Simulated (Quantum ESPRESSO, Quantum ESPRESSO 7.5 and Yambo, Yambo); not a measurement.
**Quasiparticle gap of CsI (Pm-3m) in Yambo**

Aim: the G0W0 gap of CsI (Pm-3m) on PBE, step by step.

Program: Quantum ESPRESSO 7.5 and Yambo 5.3.0. Level of theory: PBE and many-body steps on it, plane waves. Results are calculated unless marked as measured.

## (1) The starting structure

The structure is cubic, space group Pm-3m (No. 221). The conventional cell has a = 4.567 Å, b = 4.567 Å, c = 4.567 Å, α = 90.00°, β = 90.00°, γ = 90.00°. Cs has 8 I at 3.95 Å nearest. I has 8 Cs at 3.95 Å nearest. Farther neighbours and most contacts between anions are not listed.

The cell and positions come from the Crystallography Open Database and are kept as given unless a step says otherwise. Spin-orbit coupling is left out unless a step names it.

## (2) Ground state

This step: Quantum ESPRESSO 7.5; DFT, PBE, plane waves, norm-conserving pseudopotentials.

The ground-state density comes first.

The input, pw.in:

```
&control
  calculation = 'scf'
  prefix = 'x'
  outdir = 'o'
  pseudo_dir = 'pseudo'
/
&system
  ibrav = 0
  nat = 2
  ntyp = 2
  ecutwfc = 76.0
  nbnd = 22
  force_symmorphic = .true.
/
&electrons
  conv_thr = 1e-10
  electron_maxstep = 80
  mixing_beta = 0.5
/
ATOMIC_SPECIES
  Cs 132.91 Cs.upf
  I 126.9 I.upf
CELL_PARAMETERS angstrom
  4.5667000000 0.0000000000 0.0000000000
  0.0000000000 4.5667000000 0.0000000000
  0.0000000000 0.0000000000 4.5667000000
ATOMIC_POSITIONS crystal
  Cs 0.0000000000 0.0000000000 0.0000000000
  I 0.5000000000 0.5000000000 0.5000000000
K_POINTS automatic
  4 4 4 0 0 0
```

Command:

```bash
$ OMP_NUM_THREADS=1 mpirun -n 4 pw.x -nk 4 -in pw.in > pw.out
```

Log:

```text
Program PWSCF v.7.5 starts

     This program is part of the open-source Quantum ESPRESSO suite
     for quantum simulation of materials; please cite
         "P. Giannozzi et al., J. Phys.:Condens. Matter 21 395502 (2009);
         "P. Giannozzi et al., J. Phys.:Condens. Matter 29 465901 (2017);
         "P. Giannozzi et al., J. Chem. Phys. 152 154105 (2020);
     in publications or presentations arising from this work. More details at
     Message from routine setup:
     using ibrav=0 with symmetry is DISCOURAGED, use correct ibrav instead

     G-vector sticks info

     bravais-lattice index     =            0
     lattice parameter (alat)  =       8.6298  a.u.
     unit-cell volume          =     642.6937 (a.u.)^3
     number of atoms/cell      =            2
     number of atomic types    =            2
     number of electrons       =        34.00
     number of Kohn-Sham states=           22
     kinetic-energy cutoff     =      76.0000  Ry
     charge density cutoff     =     304.0000  Ry
     scf convergence threshold =      1.0E-10
     mixing beta               =       0.5000
     number of iterations used =            8  plain     mixing
     Exchange-correlation= PBE
                           (   1   4   3   4   0   0   0)

     celldm(1)=   8.629812  celldm(2)=   0.000000  celldm(3)=   0.000000
     celldm(4)=   0.000000  celldm(5)=   0.000000  celldm(6)=   0.000000

     crystal axes: (cart. coord. in units of alat)
               a(1) = (   1.000000   0.000000   0.000000 )
               a(2) = (   0.000000   1.000000   0.000000 )
               a(3) = (   0.000000   0.000000   1.000000 )

     reciprocal axes: (cart. coord. in units 2 pi/alat)
               b(1) = (  1.000000  0.000000  0.000000 )
               b(2) = (  0.000000  1.000000  0.000000 )
               b(3) = (  0.000000  0.000000  1.000000 )
     Pseudo is Norm-conserving + core correction, Zval =  9.0
     Generated using ONCVPSP code by D. R. Hamann
     Using radial grid of 2414 points,  8 beta functions with:
     Pseudo is Norm-conserving + core correction, Zval = 25.0
     Generated using ONCVPSP code by D. R. Hamann
     Using radial grid of 1188 points,  8 beta functions with:
     Cs                9.00   132.91000     Cs( 1.00)
     I                25.00   126.90000     I ( 1.00)

     48 Sym. Ops., with inversion, found

   Cartesian axes

     site n.     atom                  positions (alat units)
         1        Cs     tau(   1) = (   0.0000000   0.0000000   0.0000000  )
         2        I      tau(   2) = (   0.5000000   0.5000000   0.5000000  )

     number of k points=    10
                       cart. coord. in units 2pi/alat
        k(    1) = (   0.0000000   0.0000000   0.0000000), wk =   0.0312500
        k(    2) = (   0.0000000   0.0000000   0.2500000), wk =   0.1875000
        k(    3) = (   0.0000000   0.0000000  -0.5000000), wk =   0.0937500
        k(    4) = (   0.0000000   0.2500000   0.2500000), wk =   0.3750000
        k(    5) = (   0.0000000   0.2500000  -0.5000000), wk =   0.3750000
        k(    6) = (   0.0000000  -0.5000000  -0.5000000), wk =   0.0937500
        k(    7) = (   0.2500000   0.2500000   0.2500000), wk =   0.2500000
        k(    8) = (   0.2500000   0.2500000  -0.5000000), wk =   0.3750000
        k(    9) = (   0.2500000  -0.5000000  -0.5000000), wk =   0.1875000
        k(   10) = (  -0.5000000  -0.5000000  -0.5000000), wk =   0.0312500

     Dense  grid:    57555 G-vectors     FFT dimensions: (  48,  48,  48)

     Initial potential from superposition of free atoms

     starting charge      33.9618, renormalised to      34.0000
     Starting wfcs are   18 randomized atomic wfcs +    4 random wfcs

     per-process dynamical memory:    42.0 Mb

     Self-consistent Calculation

     iteration #  1     ecut=    76.00 Ry     beta= 0.50

     Threshold (ethr) on eigenvalues was too large:
     Diagonalizing with lowered threshold

     total energy              =    -672.30520551 Ry
     estimated scf accuracy    <       0.02693173 Ry

     iteration #  2     ecut=    76.00 Ry     beta= 0.50

     total energy              =    -672.30858329 Ry
     estimated scf accuracy    <       0.00233740 Ry

     iteration #  3     ecut=    76.00 Ry     beta= 0.50

     total energy              =    -672.30906874 Ry
     estimated scf accuracy    <       0.00026370 Ry

     iteration #  4     ecut=    76.00 Ry     beta= 0.50

     total energy              =    -672.30913023 Ry
     estimated scf accuracy    <       0.00002995 Ry

     iteration #  5     ecut=    76.00 Ry     beta= 0.50

     total energy              =    -672.30913726 Ry
     estimated scf accuracy    <       0.00000044 Ry

     iteration #  6     ecut=    76.00 Ry     beta= 0.50

     total energy              =    -672.30913785 Ry
     estimated scf accuracy    <       0.00000007 Ry

     iteration #  7     ecut=    76.00 Ry     beta= 0.50

     total energy              =    -672.30913788 Ry
     estimated scf accuracy    <       0.00000003 Ry

     iteration #  8     ecut=    76.00 Ry     beta= 0.50

     End of self-consistent calculation

          k = 0.0000 0.0000 0.0000 (  7123 PWs)   bands (ev):

  -169.0729-115.9300-115.9300-115.9300 -38.3161 -38.3161 -38.3161 -38.3024
   -38.3024 -15.8789  -6.1663  -2.5761  -2.5761  -2.5761   4.4149   4.4149
     4.4149   8.3877   8.7083   8.7083  12.2976  12.2976

          k = 0.0000 0.0000 0.2500 (  7156 PWs)   bands (ev):

  -169.0729-115.9301-115.9300-115.9300 -38.3222 -38.3222 -38.3143 -38.3130
   -38.3060 -15.8666  -6.1714  -2.6524  -2.5446  -2.5446   3.5700   4.3416
     4.3416   9.0700   9.5056   9.9535  12.1772  12.1774

          k = 0.0000 0.0000-0.5000 (  7224 PWs)   bands (ev):

  -169.0730-115.9302-115.9302-115.9302 -38.3354 -38.3354 -38.3276 -38.3273
   -38.3177 -15.8543  -6.1799  -2.7128  -2.5125  -2.5125   2.9526   4.2650
     4.2650   9.7200  11.0037  11.2403  11.2602  12.4220

          k = 0.0000 0.2500 0.2500 (  7179 PWs)   bands (ev):

     [... further k-points ...]

     highest occupied, lowest unoccupied level (ev):     4.5004    8.3877

!    total energy              =    -672.30913788 Ry
     estimated scf accuracy    <          6.7E-11 Ry

     The total energy is the sum of the following terms:
     one-electron contribution =    -575.77653840 Ry
     hartree contribution      =     270.56019545 Ry
     xc contribution           =     -93.15830752 Ry
     ewald contribution        =    -273.93448741 Ry

     convergence has been achieved in   8 iterations

     XML data file, charge density, pseudopotentials, collected wavefunctions

=------------------------------------------------------------------------------=
   JOB DONE.
=------------------------------------------------------------------------------=
```

It took 7.7 s on 4 MPI ranks of Arm Neoverse V1, shared host; peak memory 0.34 GiB; 31 s of CPU time.

Numbers from this step:

```
total energy               : -9147.2318 eV
gap                        : 3.887 eV
k of the valence top       : 0, -0.5, -0.5
k of the conduction bottom : 0, 0, 0
least direct gap           : 3.973 eV
```

The gap is indirect, with the least direct gap 0.09 eV higher.

## (3) Bands along the symmetry lines

The cheap functional maps the bands first; the places of the edges decide which points the dearer methods must see.

The input, pw.in:

```
&control
  calculation = 'bands'
  prefix = 'x'
  outdir = 'o'
  pseudo_dir = 'pseudo'
/
&system
  ibrav = 0
  nat = 2
  ntyp = 2
  ecutwfc = 76.0
  nbnd = 23
  force_symmorphic = .true.
/
&electrons
  conv_thr = 1e-9
  electron_maxstep = 80
  diago_full_acc = .true.
  diago_thr_init = 5e-6
/
ATOMIC_SPECIES
  Cs 132.91 Cs.upf
  I 126.9 I.upf
CELL_PARAMETERS angstrom
  4.5667000000 0.0000000000 0.0000000000
  0.0000000000 4.5667000000 0.0000000000
  0.0000000000 0.0000000000 4.5667000000
ATOMIC_POSITIONS crystal
  Cs 0.0000000000 0.0000000000 0.0000000000
  I 0.5000000000 0.5000000000 0.5000000000
K_POINTS crystal
  50
  0.00000000 0.00000000 0.00000000 1
  0.00000000 0.06250000 0.00000000 1
  0.00000000 0.12500000 0.00000000 1
  0.00000000 0.18750000 0.00000000 1
  0.00000000 0.25000000 0.00000000 1
  0.00000000 0.31250000 0.00000000 1
  0.00000000 0.37500000 0.00000000 1
  0.00000000 0.43750000 0.00000000 1
  0.00000000 0.50000000 0.00000000 1
  0.06250000 0.50000000 0.00000000 1
  0.12500000 0.50000000 0.00000000 1
  0.18750000 0.50000000 0.00000000 1
  0.25000000 0.50000000 0.00000000 1
  0.31250000 0.50000000 0.00000000 1
  0.37500000 0.50000000 0.00000000 1
  0.43750000 0.50000000 0.00000000 1
  0.50000000 0.50000000 0.00000000 1
  0.43750000 0.43750000 0.00000000 1
  0.37500000 0.37500000 0.00000000 1
  0.31250000 0.31250000 0.00000000 1
  0.25000000 0.25000000 0.00000000 1
  0.18750000 0.18750000 0.00000000 1
  0.12500000 0.12500000 0.00000000 1
  0.06250000 0.06250000 0.00000000 1
  0.00000000 0.00000000 0.00000000 1
  0.06250000 0.06250000 0.06250000 1
  0.12500000 0.12500000 0.12500000 1
  0.18750000 0.18750000 0.18750000 1
  0.25000000 0.25000000 0.25000000 1
  0.31250000 0.31250000 0.31250000 1
  0.37500000 0.37500000 0.37500000 1
  0.43750000 0.43750000 0.43750000 1
  0.50000000 0.50000000 0.50000000 1
  0.43750000 0.50000000 0.43750000 1
  0.37500000 0.50000000 0.37500000 1
  0.31250000 0.50000000 0.31250000 1
  0.25000000 0.50000000 0.25000000 1
  0.18750000 0.50000000 0.18750000 1
  0.12500000 0.50000000 0.12500000 1
  0.06250000 0.50000000 0.06250000 1
  0.00000000 0.50000000 0.00000000 1
  0.50000000 0.50000000 0.50000000 1
  0.50000000 0.50000000 0.43750000 1
  0.50000000 0.50000000 0.37500000 1
  0.50000000 0.50000000 0.31250000 1
  0.50000000 0.50000000 0.25000000 1
  0.50000000 0.50000000 0.18750000 1
  0.50000000 0.50000000 0.12500000 1
  0.50000000 0.50000000 0.06250000 1
  0.50000000 0.50000000 0.00000000 1
```

Log:

```text
[banner, memory and clock lines left out]
Program PWSCF v.7.5 starts

     Atomic positions and unit cell read from directory:
     o/x.save/

     Message from routine setup:
     using ibrav=0 with symmetry is DISCOURAGED, use correct ibrav instead

     G-vector sticks info

     bravais-lattice index     =            0
     lattice parameter (alat)  =       8.6298  a.u.
     unit-cell volume          =     642.6937 (a.u.)^3
     number of atoms/cell      =            2
     number of atomic types    =            2
     number of electrons       =        34.00
     number of Kohn-Sham states=           23
     kinetic-energy cutoff     =      76.0000  Ry
     charge density cutoff     =     304.0000  Ry
     Exchange-correlation= PBE
                           (   1   4   3   4   0   0   0)

     celldm(1)=   8.629812  celldm(2)=   0.000000  celldm(3)=   0.000000
     celldm(4)=   0.000000  celldm(5)=   0.000000  celldm(6)=   0.000000

     crystal axes: (cart. coord. in units of alat)
               a(1) = (   1.000000   0.000000   0.000000 )
               a(2) = (   0.000000   1.000000   0.000000 )
               a(3) = (   0.000000   0.000000   1.000000 )

     reciprocal axes: (cart. coord. in units 2 pi/alat)
               b(1) = (  1.000000  0.000000  0.000000 )
               b(2) = (  0.000000  1.000000  0.000000 )
               b(3) = (  0.000000  0.000000  1.000000 )
     Pseudo is Norm-conserving + core correction, Zval =  9.0
     Generated using ONCVPSP code by D. R. Hamann
     Using radial grid of 2414 points,  8 beta functions with:
     Pseudo is Norm-conserving + core correction, Zval = 25.0
     Generated using ONCVPSP code by D. R. Hamann
     Using radial grid of 1188 points,  8 beta functions with:
     Cs                9.00   132.91000     Cs( 1.00)
     I                25.00   126.90000     I ( 1.00)

     48 Sym. Ops., with inversion, found

   Cartesian axes

     site n.     atom                  positions (alat units)
         1        Cs     tau(   1) = (   0.0000000   0.0000000   0.0000000  )
         2        I      tau(   2) = (   0.5000000   0.5000000   0.5000000  )

     number of k points=    50
                       cart. coord. in units 2pi/alat
        k(    1) = (   0.0000000   0.0000000   0.0000000), wk =   0.0400000
        k(    2) = (   0.0000000   0.0625000   0.0000000), wk =   0.0400000
        k(    3) = (   0.0000000   0.1250000   0.0000000), wk =   0.0400000
[...]
[... 38 further rows ...]
        k(   49) = (   0.5000000   0.5000000   0.0625000), wk =   0.0400000
        k(   50) = (   0.5000000   0.5000000   0.0000000), wk =   0.0400000

     Dense  grid:    57555 G-vectors     FFT dimensions: (  48,  48,  48)

     The potential is recalculated from file :
     o/x.save/charge-density

     Starting wfcs are   18 randomized atomic wfcs +    5 random wfcs

     Band Structure Calculation

     End of band structure calculation

          k = 0.0000 0.0000 0.0000 (  7123 PWs)   bands (ev):

  -169.0728-115.9300-115.9300-115.9300 -38.3161 -38.3161 -38.3161 -38.3024
   -38.3024 -15.8789  -6.1663  -2.5761  -2.5761  -2.5761   4.4149   4.4149
     4.4149   8.3877   8.7083   8.7084  12.2976  12.2976  12.2976

          k = 0.0000 0.0625 0.0000 (  7132 PWs)   bands (ev):

  -169.0728-115.9300-115.9300-115.9300 -38.3187 -38.3187 -38.3171 -38.3030
   -38.3029 -15.8780  -6.1666  -2.5825  -2.5737  -2.5737   4.3355   4.4094
     4.4094   8.4840   8.7317   8.7951  12.2786  12.2786  12.3152

          k = 0.0000 0.1250 0.0000 (  7140 PWs)   bands (ev):

  -169.0728-115.9300-115.9300-115.9300 -38.3175 -38.3175 -38.3158 -38.3107
   -38.3033 -15.8753  -6.1675  -2.6001  -2.5669  -2.5669   4.1274   4.3938
     4.3938   8.7352   8.8013   9.0558  12.2341  12.2341  12.3669

[...]
k = 0.5000 0.5000 0.0625 (  7204 PWs)   bands (ev):

  -169.0729-115.9301-115.9301-115.9301 -38.3345 -38.3286 -38.3286 -38.3177
   -38.3146 -15.8312  -5.9946  -2.9351  -2.9351  -2.4876   3.6306   3.6306
     4.4331   8.8443   9.5608  10.6506  10.6506  14.0833  14.0839

          k = 0.5000 0.5000 0.0000 (  7184 PWs)   bands (ev):

  -169.0729-115.9301-115.9301-115.9300 -38.3299 -38.3253 -38.3253 -38.3137
   -38.3085 -15.8320  -5.9983  -2.9392  -2.9392  -2.4732   3.6481   3.6481
     4.5003   8.7699   9.4446  10.6309  10.6309  14.0853  14.1163

     XML data file, pseudopotentials, collected wavefunctions
```

It took 10 s on 4 MPI ranks; peak memory 0.3 GiB; 41 s of CPU time.

Numbers from this step:

```yaml
gap: 3.887 eV
k_of_the_valence_top: 0.5, 0.5, 0
k_of_the_conduction_bottom: 0, 0, 0
least_direct_gap: 3.973 eV
```

The gap is 3.887 eV, as in the run before at this level.

The electronic bands at the labelled points (eV, zero at the top of the highest filled band):

```
    point  band 14  band 15  band 16  band 17  band 18  band 19  band 20  band 21
        Γ    -7.08    -0.09    -0.09    -0.09     3.89     4.21     4.21     7.80
  halfway    -7.04    -0.93    -0.16    -0.16     4.57     5.01     5.45     7.68
        X    -7.01    -1.55    -0.24    -0.24     5.22     6.50     6.74     6.76
  halfway    -6.99    -1.21    -0.58    -0.12     4.97     5.54     6.79     6.85
        M    -6.97    -0.85    -0.85     0.00     4.27     4.94     6.13     6.13
  halfway    -7.02    -0.94    -0.55    -0.14     5.03     5.25     6.09     6.77
        Γ    -7.08    -0.09    -0.09    -0.09     3.89     4.21     4.21     7.80
  halfway    -7.14    -0.72    -0.69    -0.69     5.99     5.99     6.21     6.30
        R    -7.33    -1.29    -1.29    -1.29     7.20     7.20     7.20     7.87
  halfway    -7.17    -1.13    -0.83    -0.48     5.52     5.85     5.98     7.36
        X    -7.01    -1.55    -0.24    -0.24     5.22     6.50     6.74     6.76
jump to R    -7.33    -1.29    -1.29    -1.29     7.20     7.20     7.20     7.87
  halfway    -7.16    -1.08    -1.08    -0.74     5.38     6.39     6.45     6.45
        M    -6.97    -0.85    -0.85     0.00     4.27     4.94     6.13     6.13
```

[end of part 1 of 3]

[Paths, hosts, dates, memory and timing lines, banners, echoed tables and standing remarks are left out of the program output.]

[Logs are printed without paths, hosts, clocks, repeated set-up lines and the standing remarks that a program may print on its own settings, such as how far it seeks lower states.]

[Runs of the session that timed out or met a known fault of the program may be left out.]

[Hosts, paths, dates, database ids (printed as entryN), source tags and the programs' standing remarks are cut or masked in the printed files.]
